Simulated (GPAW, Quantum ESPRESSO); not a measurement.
# Near-edge structure at the O K edge of SrIrO3 (Pnma), part 2 of 4

Aim: the O K edge of SrIrO3 (Pnma) by two routes, a Lanczos recursion (XSpectra) and a sum over empty bands (GPAW), to see which features are robust.

Quantum ESPRESSO 7.5 and GPAW 26.7.0; core-hole supercells, plane-wave PAW LDA.

So far. Step 2 (The field without a hole (Quantum ESPRESSO)): The mesh shows no gap, so the system is treated as a metal and the core electron is put at the Fermi level (neutral cell).

## Step 5: Cell with XCH, O atom 9 (Quantum ESPRESSO)

Level of this step: plane-wave PAW DFT, LDA, scalar-relativistic, self-consistent field (Quantum ESPRESSO).

The holes are 5.6 Å apart. The excited electron is kept in the cell, where it fills the lowest empty states and screens the hole.

The absorber has 2 Ir at 2.06 Å (bent, 154°, site symmetry 1).

Input file scf.in:

```
&control
   calculation='scf', prefix='x', pseudo_dir='../pp', outdir='tmp', tprnfor=.true.
/
&system
   ibrav=0, nat=20, ntyp=4, nbnd=92
   ecutwfc=50, ecutrho=360
   occupations='smearing', smearing='mv', degauss=0.015
/
&electrons
   conv_thr=2.0e-07, electron_maxstep=120
   mixing_beta=0.5
/
ATOMIC_SPECIES
Ir 1.0 Ir.lda-n-kjpaw.UPF
Sr 1.0 Sr.lda-spn-kjpaw.UPF
O0 1.0 O.lda-n-kjpaw-1sch.UPF
O 1.0 O.lda-n-kjpaw.UPF
CELL_PARAMETERS angstrom
  0.00000000 0.00000000 5.64167700
  5.68886700 0.00000000 0.00000000
  0.00000000 7.94354600 0.00000000
ATOMIC_POSITIONS crystal
Ir   0.00000000 0.50000000 0.00000000
Ir   0.50000000 0.00000000 0.50000000
Ir   0.00000000 0.50000000 0.50000000
Ir   0.50000000 0.00000000 0.00000000
Sr   0.48990100 0.45834600 0.75000000
Sr   0.01009900 0.95834600 0.75000000
Sr   0.51009900 0.54165400 0.25000000
Sr   0.98990100 0.04165400 0.25000000
O0   0.71170900 0.28772600 0.04453000
O    0.78829100 0.78772600 0.45547000
O    0.28829100 0.71227400 0.54453000
O    0.21170900 0.21227400 0.95547000
O    0.28829100 0.71227400 0.95547000
O    0.21170900 0.21227400 0.54453000
O    0.71170900 0.28772600 0.45547000
O    0.78829100 0.78772600 0.04453000
O    0.91727200 0.51560800 0.75000000
O    0.58272800 0.01560800 0.75000000
O    0.08272800 0.48439200 0.25000000
O    0.41727200 0.98439200 0.25000000
K_POINTS automatic
5 5 3 0 0 0
```

Command:

```bash
OMP_NUM_THREADS=1 mpirun --oversubscribe --bind-to none -np 4 pw.x -nk 4 -in scf.in > scf.out
```

What it wrote:

```text
     [... banner and references ...]
[banner, memory and clock lines left out]
G-vector sticks info

     bravais-lattice index     =            0
     lattice parameter (alat)  =      10.6612  a.u.
     unit-cell volume          =    1720.4617 (a.u.)^3
     number of atoms/cell      =           20
     number of atomic types    =            4
     number of electrons       =       149.00
     number of Kohn-Sham states=           92
     kinetic-energy cutoff     =      50.0000  Ry
     charge density cutoff     =     360.0000  Ry
     scf convergence threshold =      2.0E-07
     mixing beta               =       0.5000
     number of iterations used =            8  plain     mixing
     Exchange-correlation= SLA  PZ   NOGX NOGC
                           (   1   1   0   0   0   0   0)

     celldm(1)=  10.661224  celldm(2)=   0.000000  celldm(3)=   0.000000
     celldm(4)=   0.000000  celldm(5)=   0.000000  celldm(6)=   0.000000

     crystal axes: (cart. coord. in units of alat)
               a(1) = (   0.000000   0.000000   1.000000 )
               a(2) = (   1.008365   0.000000   0.000000 )
               a(3) = (   0.000000   1.408011   0.000000 )

     reciprocal axes: (cart. coord. in units 2 pi/alat)
               b(1) = (  0.000000  0.000000  1.000000 )
               b(2) = (  0.991705  0.000000  0.000000 )
               b(3) = (  0.000000  0.710221  0.000000 )

     PseudoPot. #1 for Ir:     Pseudo is Projector augmented-wave + core cor, Zval =  9.0

     PseudoPot. #2 for Sr:     Pseudo is Projector augmented-wave + core cor, Zval = 10.0

     ../pp/O.lda-n-kjpaw-1sch.UPF
[...]
Davidson diagonalization with overlap
     ethr =  1.47E-09,  avg # of iterations =  1.6

     End of self-consistent calculation

          k = 0.0000 0.0000 0.0000 ( 10199 PWs)   bands (ev):

   -23.0164 -22.8737 -22.7902 -22.6343 -12.0110  -8.4130  -8.2346  -7.9568
    -7.7580  -7.7180  -7.6096  -7.4953  -7.3594  -7.2535  -7.1988  -7.1154
    -5.2432  -5.1302  -5.0905  -4.9298  -4.9163  -4.8947  -4.8164  -4.7341
[...]
10.2820  10.6260  10.7316  10.9810  11.3031  11.6330  11.8331  12.0994
    12.8590  13.8285  14.6179  15.4650  15.5446  15.6231  15.7504  15.7881
    15.9556  16.0634  16.4010  17.1592

     [... bands of 37 further k-points ...]

     the Fermi energy is    10.5990 ev

!    total energy              =   -4317.53589156 Ry
     total all-electron energy =   -169707.161595 Ry
     estimated scf accuracy    <       0.00000017 Ry
     smearing contrib. (-TS)   =       0.00343292 Ry
     internal energy E=F+TS    =   -4317.53932447 Ry

     The total energy is F=E-TS. E is the sum of the following terms:
     one-electron contribution =     -57.13132501 Ry
     hartree contribution      =     148.96160328 Ry
     xc contribution           =    -256.51610753 Ry
     ewald contribution        =    -717.72387603 Ry
     one-center paw contrib.   =   -3435.12961919 Ry

     convergence has been achieved in  19 iterations

     Forces acting on atoms (cartesian axes, Ry/au):

     atom    1 type  1   force =     0.07593995    0.00176667    0.07128241
     atom    2 type  1   force =    -0.00087409    0.00357348   -0.00174679
     atom    3 type  1   force =     0.00087301    0.00220645    0.00241261
[...]
atom   19 type  4   force =    -0.00730759    0.00200233   -0.00653251
     atom   20 type  4   force =    -0.00387593    0.00054053    0.00616993

     Total force =     0.154783     Total SCF correction =     0.000967

     XML data file, charge density, pseudopotentials, collected wavefunctions
```

Wall time 9.5 min (4 MPI ranks of Arm Neoverse V1, shared host); peak memory 0.5 GiB; 38 min of CPU time.

Energy with the hole: -2308983.561 eV, cores included.

## Step 6: Spectrum with XCH, O atom 9 (Quantum ESPRESSO)

The Lanczos recursion gives the spectrum without computing empty bands; each polarisation needs a run of its own on the full k mesh. xe0 is set between filled and empty states, and states below it are cut, here at the Fermi level, which holds the excited electron. The file of filecore holds the core orbital, taken from the hole-free data set.

Input file xspectra.in:

```
&input_xspectra
   calculation='xanes_dipole', edge='K'
   prefix='x', outdir='tmp', xiabs=3, xe0=10.599
   xonly_plot=.false., x_save_file='xanes.sav'
   xniter=3000, xcheck_conv=20, xerror=0.005
   xcoordcrys=.false., xepsilon(1)=1, xepsilon(2)=0, xepsilon(3)=0
/
&plot
   xnepoint=413, xemin=-10, xemax=45, terminator=.true., cut_occ_states=.true.
   xgamma=0.4
/
&pseudos
   filecore='../O.wfc'
/
&cut_occ
   cut_desmooth=0.1, cut_stepl=0.05, cut_stepu=0.05, cut_ierror=1e-5
/
5 5 4 0 0 0
```

xspectra_1.in, as its differences from xspectra.in of step 6:

```diff
@@ -5,3 +5,3 @@
    xniter=3000, xcheck_conv=20, xerror=0.005
-   xcoordcrys=.false., xepsilon(1)=1, xepsilon(2)=0, xepsilon(3)=0
+   xcoordcrys=.false., xepsilon(1)=0, xepsilon(2)=1, xepsilon(3)=0
 /
```

xspectra_2.in, as its differences from xspectra_1.in of step 6:

```diff
@@ -5,3 +5,3 @@
    xniter=3000, xcheck_conv=20, xerror=0.005
-   xcoordcrys=.false., xepsilon(1)=0, xepsilon(2)=1, xepsilon(3)=0
+   xcoordcrys=.false., xepsilon(1)=0, xepsilon(2)=0, xepsilon(3)=1
 /
```

Command:

```bash
OMP_NUM_THREADS=1 mpirun --oversubscribe --bind-to none -np 4 xspectra.x -nk 4 -in xspectra.in > xspectra.out
```

What it wrote:

```text
     [... banner and references ...]
Reading input_file

     calculation: xanes_dipole

     xepsilon  [cartesian coordinates]:   1.000000   0.000000   0.000000

     xonly_plot: FALSE
        => complete calculation: Lanczos + spectrum plot

     filecore (core-wavefunction file): ../O.wfc

     main plot parameters:
        cut_occ_states: TRUE
        gamma_mode:  constant
        -> using xgamma [eV]:  0.40
        xemin [eV]: -10.00
        xemax [eV]:  45.00
        xnepoint:  413
        xe0 [eV]:  10.599000 (energy zero read in input file)

     WARNING: variable ef_r is obsolete

                      Reading SCF save directory: x.save

     tmp/x.save/

     Exchange-correlation= PZ
                           (   1   1   0   0   0   0   0)

     G-vector sticks info

                           Getting the Fermi energy

     From SCF save directory:
        ehomo [eV]:   10.9080 (highest occupied level)
        elumo [eV]:   10.9810 (lowest occupied level)
        ef    [eV]:   10.9080

     -> ef (in eV) will be written in x_save_file

                           Energy zero of the spectrum

     -> ef will NOT be used as energy zero of the spectrum
       (because xe0 read in input file)

     G-vector sticks info

     bravais-lattice index     =            0
     lattice parameter (alat)  =      10.6612  a.u.
     unit-cell volume          =    1720.4617 (a.u.)^3
     number of atoms/cell      =           20
     number of atomic types    =            4
     number of electrons       =       149.00
     number of Kohn-Sham states=           92
     kinetic-energy cutoff     =      50.0000  Ry
     charge density cutoff     =     360.0000  Ry
     Exchange-correlation= PZ
                           (   1   1   0   0   0   0   0)

     celldm(1)=  10.661224  celldm(2)=   0.000000  celldm(3)=   0.000000
     celldm(4)=   0.000000  celldm(5)=   0.000000  celldm(6)=   0.000000

     crystal axes: (cart. coord. in units of alat)
               a(1) = (   0.000000   0.000000   1.000000 )
               a(2) = (   1.008365   0.000000   0.000000 )
               a(3) = (   0.000000   1.408011   0.000000 )

     reciprocal axes: (cart. coord. in units 2 pi/alat)
               b(1) = (  0.000000  0.000000  1.000000 )
               b(2) = (  0.991705  0.000000  0.000000 )
               b(3) = (  0.000000  0.710221  0.000000 )

     PseudoPot. #1 for Ir:     Pseudo is Projector augmented-wave + core cor, Zval =  9.0

     PseudoPot. #2 for Sr:     Pseudo is Projector augmented-wave + core cor, Zval = 10.0

     ../pp/O.lda-n-kjpaw-1sch.UPF
     Pseudo is Projector augmented-wave + core cor, Zval =  7.0
     Shape of augmentation charge: PSQ
     Using radial grid of 1095 points,  4 beta functions with:
                l(1) =   0
                l(2) =   0
                l(3) =   1
                l(4) =   1
     Q(r) pseudized with 0 coefficients

     ../pp/O.lda-n-kjpaw.UPF
     Pseudo is Projector augmented-wave + core cor, Zval =  6.0
     Shape of augmentation charge: PSQ
     Using radial grid of 1095 points,  4 beta functions with:
                l(1) =   0
                l(2) =   0
                l(3) =   1
                l(4) =   1
     Q(r) pseudized with 0 coefficients

     atomic species   valence    mass     pseudopotential
     Ir                9.00     1.00000     Ir( 1.00)
     Sr               10.00     1.00000     Sr( 1.00)
     O0                7.00     1.00000     O ( 1.00)
     O                 6.00     1.00000     O ( 1.00)

     No symmetry found

   Cartesian axes

     site n.     atom                  positions (alat units)
         1        Ir     tau(   1) = (   0.5041823   0.0000000   0.0000000  )
         2        Ir     tau(   2) = (   0.0000000   0.7040057   0.5000000  )
         3        Ir     tau(   3) = (   0.5041823   0.7040057   0.0000000  )
         4        Ir     tau(   4) = (   0.0000000   0.0000000   0.5000000  )
         5        Sr     tau(   5) = (   0.4621799   1.0560086   0.4899010  )
[...]
14        O      tau(  14) = (   0.2140496   0.7667045   0.2117090  )
[...]
18        O      tau(  18) = (   0.0157386   1.0560086   0.5827280  )
        19        O      tau(  19) = (   0.4884437   0.3520029   0.0827280  )
        20        O      tau(  20) = (   0.9926260   0.3520029   0.4172720  )

     number of k points=   100  Marzari-Vanderbilt smearing, width (Ry)=  0.0150

     Number of k-points >= 100: set verbosity='high' to print them.

     Dense  grid:   198531 G-vectors     FFT dimensions: (  72,  72,  96)

     Smooth grid:    82125 G-vectors     FFT dimensions: (  48,  50,  72)

     The potential is recalculated from file :
     tmp/x.save/charge-density

     Starting wfcs are  116 atomic wfcs
     Checking if some PAW data can be deallocated...

               Reading core wavefunction file for the absorbing atom

     ../O.wfc successfully read

                              Attributing the PAW radii
                     for the absorbing atom [units: Bohr radius]

        PAW proj 1: r_paw(l= 0)= 1.95  (1.5*r_cut)
        PAW proj 2: r_paw(l= 0)= 1.95  (1.5*r_cut)
        PAW proj 3: r_paw(l= 1)= 2.03  (1.5*r_cut)
        PAW proj 4: r_paw(l= 1)= 2.03  (1.5*r_cut)

        NB: The calculation will not necessary use all these r_paw values.
            - For a edge in the electric-dipole approximation,
              only the r_paw(l=1) values are used.
            - For a K edge in the electric-quadrupole approximation,
              only the r_paw(l=2) values are used.

            - For a L2 or L3 edge in the electric-quadrupole approximation,

              all projectors (s, p and d) are used.

                          Starting XANES calculation
                     in the electric dipole approximation

     Method of calculation based on the Lanczos recursion algorithm
        - STEP 1: Construction of a kpoint-dependent Lanczos basis,
          in which the Hamiltonian is tridiagonal (each 'iter'
          corresponds to the calculation of one more Lanczos vector)
        - STEP 2: Calculation of the cross-section as a continued fraction
          averaged over the k-points.

     ... Begin STEP 1 ...

        Radial transition matrix element(s) used in the calculation of the
        initial vector of the Lanczos basis (|tilde{phi}_abs> normalized)
        | For PAW proj. (l=1) #1: radial matrix element =   0.161351071
        | For PAW proj. (l=1) #2: radial matrix element =   0.207521030

NB: the    25 k-point are not all listed below because npool=  4
        |-------------------------------------------------------------
        ! k-point #     1:  ( 0.0000,  0.0000,  0.0000),  0.0200,   1
        |-------------------------------------------------------------
 okvan= T
        |   Norm of the initial Lanczos vector: 0.11104068E+00
        |   Estimated error at iter     20:   1.00547119
        |   Estimated error at iter     40:   0.25376597
        |   Estimated error at iter     60:   0.20313217
        |   Estimated error at iter     80:   0.24502021
        |   Estimated error at iter    100:   0.11023876
[...]
!   => CONVERGED at iter    420 with error=  0.00343839
        |-------------------------------------------------------------
        ! k-point #     2:  ( 0.0000,  0.1776,  0.0000),  0.0200,   1
        |-------------------------------------------------------------
 okvan= T
        |   Norm of the initial Lanczos vector: 0.11104857E+00
[...]
!   => CONVERGED at iter    400 with error=  0.00323941
        |-------------------------------------------------------------
     [... 22 further k-points ...]
        ! k-point #    25:  ( 0.1983,  0.0000,  0.2000),  0.0200,   1
        |-------------------------------------------------------------
 okvan= T
        |   Norm of the initial Lanczos vector: 0.11106202E+00
[...]
|   Estimated error at iter    440:   0.00510925
        |   Estimated error at iter    460:   0.00559683
        |   Estimated error at iter    480:   0.00535606
        !   => CONVERGED at iter    500 with error=  0.00405950

     Results of STEP 1 successfully written in x_save_file
     x_save_file name:
     ->  xanes.sav
     x_save_file version:  2

     ... End STEP 1 ...

     ... Begin STEP 2 ...

     The spectrum is calculated using the following parameters:
        xe0 [eV]:   10.5990
        the occupied states are elimintate from the spectrum
        xemin [eV]: -10.00
        xemax [eV]:  45.00
        xnepoint:  413
        constant broadening parameter [eV]:    0.400
        Core level energy [eV]:  -543.1
         (from electron binding energy of neutral atoms in X-ray data booklet)

     Cross-section successfully written in xanes.dat

     ... End STEP 2 ...

                                END JOB XSpectra
```

Wall time 9.6 min (4 MPI ranks); peak memory 0.25 GiB; 38 min of CPU time.

The O K spectrum, O atom 9, excited-electron core hole (neutral cell) (energy from the energy zero of the input (xe0, at the border of filled and empty states); intensity scaled to a mean of 1 over the first 20 eV; the points at xe0, where the cut of filled states can leave a spike, are interpolated; polarised curves are means over the symmetry-equivalent atoms):

```tsv
E (eV)	isotropic	ε ∥ x	ε ∥ y	ε ∥ z
-2.0	0.06	0.07	0.04	0.07
-1.4	0.08	0.10	0.05	0.10
-0.8	0.13	0.16	0.08	0.15
-0.2	0.29	0.34	0.20	0.33
0.4	0.65	0.74	0.48	0.73
1.0	1.20	1.57	0.51	1.53
1.6	1.00	1.40	0.25	1.35
2.2	0.87	1.22	0.20	1.19
2.8	1.12	1.59	0.19	1.57
3.4	1.16	1.64	0.21	1.64
4.0	1.10	1.52	0.25	1.53
4.6	0.89	1.09	0.42	1.15
5.2	1.20	1.20	0.89	1.50
5.8	1.68	1.67	1.52	1.85
6.4	1.75	1.66	1.89	1.72
7.0	1.54	1.39	1.79	1.45
7.6	1.54	1.38	1.94	1.30
8.2	1.36	1.26	1.67	1.14
8.8	1.22	1.38	1.18	1.10
9.4	1.54	1.76	1.20	1.66
10.0	1.28	1.34	0.94	1.55
10.6	1.03	1.15	0.74	1.20
11.2	1.02	1.12	0.87	1.07
11.8	1.08	1.22	0.96	1.06
12.4	1.08	1.22	1.02	1.00
13.0	1.14	1.20	1.08	1.14
13.6	1.01	0.99	1.02	1.01
14.2	0.82	0.77	0.85	0.82
14.8	0.69	0.68	0.75	0.63
15.4	0.56	0.57	0.59	0.52
16.0	0.58	0.61	0.60	0.53
16.6	0.56	0.53	0.63	0.51
17.2	0.56	0.49	0.66	0.52
17.8	0.53	0.45	0.58	0.55
18.4	0.47	0.41	0.50	0.50
19.0	0.46	0.42	0.50	0.47
19.6	0.48	0.46	0.52	0.47
20.2	0.55	0.56	0.61	0.49
20.8	0.68	0.70	0.76	0.57
21.4	0.78	0.78	0.90	0.65
22.0	0.85	0.81	1.03	0.70
22.6	0.83	0.68	1.15	0.66
23.2	0.79	0.59	1.16	0.62
23.8	0.76	0.60	1.05	0.63
24.4	0.78	0.67	1.00	0.68
25.0	0.73	0.64	0.86	0.67
25.6	0.67	0.61	0.73	0.66
26.2	0.68	0.61	0.73	0.70
26.8	0.74	0.64	0.75	0.82
27.4	0.76	0.63	0.78	0.86
28.0	0.81	0.71	0.79	0.93
28.6	0.82	0.80	0.76	0.91
29.2	0.87	0.88	0.75	0.99
29.8	0.90	0.94	0.79	0.98
30.4	0.93	0.99	0.79	1.00
31.0	1.00	1.15	0.79	1.05
31.6	1.01	1.20	0.79	1.03
```

Main maxima below 24 eV (height): 1.2 eV (1.26), 3.6 eV (1.22), 6.2 eV (1.79), 7.6 eV (1.54), 9.5 eV (1.56) and 13.1 eV (1.15). A K edge sees empty p states; the first features are O p mixed into the empty d states of the Ir neighbours, and the broad ones above probably into the cations' higher empty bands.

The total-energy difference is 533.25 eV. One term is added: -8.83 eV, since the hole is spin-paired here and a spin-polarised one costs that much less in the free atom (computed apart). The photon energy is then 524.42 eV. The functional leaves an error in such absolute values: in the free atom LDA prices this hole 4.1 eV below PBE (computed apart), and PBE is itself good to a few eV.

## Step 7: Another broadening

The final state's lifetime shortens with energy, so measured features broaden above the edge; the saved Lanczos coefficients are redrawn with a width that grows.

Input file xspectra_plot.in:

```
&input_xspectra
   calculation='xanes_dipole', edge='K'
   prefix='x', outdir='tmp', xiabs=3, xe0=10.599
   xonly_plot=.true., x_save_file='xanes.sav'
   xniter=3000, xcheck_conv=20, xerror=0.005
   xcoordcrys=.false., xepsilon(1)=1, xepsilon(2)=0, xepsilon(3)=0
/
&plot
   xnepoint=413, xemin=-10, xemax=45, terminator=.true., cut_occ_states=.true.
   gamma_mode='variable', gamma_energy(1)=4, gamma_energy(2)=25, gamma_value(1)=0.3, gamma_value(2)=2.5
/
&pseudos
   filecore='../O.wfc'
/
&cut_occ
   cut_desmooth=0.1, cut_stepl=0.05, cut_stepu=0.05, cut_ierror=1e-5
/
5 5 4 0 0 0
```

Command:

```bash
OMP_NUM_THREADS=1 xspectra.x -in xspectra_plot.in > xspectra_plot.out
```

What it wrote:

```text
     [... banner and references ...]
Reading input_file
     -------------------------------------------------------------------------

     calculation: xanes_dipole

     xonly_plot: TRUE
        => only the spectrum plot

     main plot parameters:
        cut_occ_states: TRUE
        gamma_mode:  variable
        -> first, constant up to point ( 4.00, 0.30) [eV]
        -> then, linear up to point (25.00, 2.50) [eV]
        -> finally, constant up to xemax
        xemin [eV]: -10.00
        xemax [eV]:  45.00
        xnepoint:  413
[...]
xemin [eV]: -10.00
        xemax [eV]:  45.00
        xnepoint:  413
        energy-dependent broadening parameter:
         -> first, constant up to point ( 4.00, 0.30) [eV]
         -> then, linear up to point (25.00, 2.50) [eV]
         -> finally, constant up to xemax
        Core level energy [eV]:  -543.1
         (from electron binding energy of neutral atoms in X-ray data booklet)

     Cross-section successfully written in xanes.dat

     -------------------------------------------------------------------------
                                END JOB XSpectra
     -------------------------------------------------------------------------
[key lines of the parts left out:]
Fermi level [eV]:  10.9080
```

The job ended after 4.9 s (1 MPI rank; peak memory 0.05 GiB).

With a Lorentzian half width 0.3 eV up to 4 eV, rising linearly to 2.5 eV at 25 eV, the maxima are 1.2 eV (1.41), 2.8 eV (1.17), 3.6 eV (1.29), 6.2 eV (1.68) and 9.4 eV (1.31).

[end of part 2 of 4]

[Banner, clock and machine lines of the logs are left out without a mark of their own.]

[Logs are printed without paths, hosts, clocks, repeated set-up lines and the standing remarks that a program may print on its own settings, such as how far it seeks lower states.]

[Hosts, paths, dates, database ids (printed as entryN), source tags and the programs' standing remarks are cut or masked in the printed files.]

[Lists of maxima count a maximum above −3 eV only where it reaches 4 % of the highest in the window and stands out from its surroundings by 2 % of it (1.5 % where it reaches 55 %); shoulders and weaker maxima are passed over, and of the rest the first, up to two pre-edge ones and the few strongest are named.]
